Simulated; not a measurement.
## CoSi2 (Fm-3m): optical mode 4 T1u to A2u single part against strain, fitted and tested on a withheld row

The database entry behind the starting cell differs from later determinations by our own check (0.1 to 0.3 % short, probably kX units), so it need not match the best structure at ambient conditions.

System: CoSi2 (Fm-3m), 2 Si and 1 Co in the cell. From the study “CoSi2 (Fm-3m): modes against biaxial strain in the (001) plane”.

Method: DFT PBEsol, scalar-relativistic, plane waves, PAW; PAW set soft_1. Settings shared by all rows: cutoff 420 eV. These are harmonic frequencies at zero temperature: anharmonic shifts, linewidths and thermal expansion are left out. The runs are without spin polarisation, although the cell has an odd electron count. The PAW files were made for PBE; the program adapts parts of them to the functional of the run, but their partial waves stay those of PBE, an approximation that was not tested in this session. Only the zone centre was solved, so an instability at another wavevector cannot show here.

Optical modes are counted from below at rest and tracked from member to member by their patterns, and modes that stay within 0.3 cm⁻¹ of each other stand once; the edges not held and the atoms are relaxed in each cell; all runs use 16×16×16 k points and Methfessel-Paxton smearing of 0.2 eV.

Computed values, one withheld:

| strain (%) | optical mode 4 T1u to A2u single part (cm⁻¹) |
| --- | --- |
| -4 | ? |
| -3 | 355.02 |
| -2 | 351.71 |
| -1 | 347.75 |
| 0 | 343.22 |
| 1 | 338.30 |
| 2 | 332.96 |
| 3 | 327.04 |
| 4 | 320.60 |

**Question.** What optical mode 4 T1u to A2u single part should the row at strain = -4 % hold? Fit a suitable law to the other rows.

**Law.** A mode that keeps its pattern shifts smoothly with strain, linearly at first; a cubic holds the slope and its change. In symbols, ω = c0 + c1 x + c2 x² + c3 x³, x in %, with optical mode 4 T1u to A2u single part in cm⁻¹.

**Fit.** Least squares on 8 rows gives c0 = 343.284, c1 = -4.6907, c2 = -0.25051 and c3 = 0.0017677.

| strain (%) | computed | fit | computed − fit |
| --- | --- | --- | --- |
| -3 | 355.02 | 355.054 | -0.034 |
| -2 | 351.71 | 351.649 | 0.061 |
| -1 | 347.75 | 347.722 | 0.028 |
| 0 | 343.22 | 343.284 | -0.064 |
| 1 | 338.30 | 338.345 | -0.045 |
| 2 | 332.96 | 332.915 | 0.045 |
| 3 | 327.04 | 327.005 | 0.035 |
| 4 | 320.60 | 320.626 | -0.026 |

At zero strain the mode shifts by -4.69 cm⁻¹, or -1.37 %, for each percent of strain.

**Prediction.** At strain = -4 % the law predicts 357.926 cm⁻¹. The computed value is 357.75 cm⁻¹, 0.176 below the prediction (under 0.1 % of it). The row lies beyond the fitted rows, so this is an extrapolation. The miss is 4 times the rms residual of the fit, 0.044.

Wall times in the study that this comes from, which may hold more runs than are used here (PBEsol, CoSi2, 3 atoms, cutoff 420 eV), all on 4 threads of Intel Xeon at 2.50GHz (Skylake/Cascade Lake), shared host:

| run | k-mesh | runs | wall time |
| --- | --- | --- | --- |
| cell relaxation | 14×14×14 | 1 | 24 s |
| cell relaxation | 16×16×16 | 9 | 22 to 58 s each |
| DFPT phonons | 16×16×16 | 9 | 59 s to 2.5 min each |

[Hosts, paths, dates, database ids (printed as entryN), source tags and the programs' standing remarks are cut or masked in the printed files.]
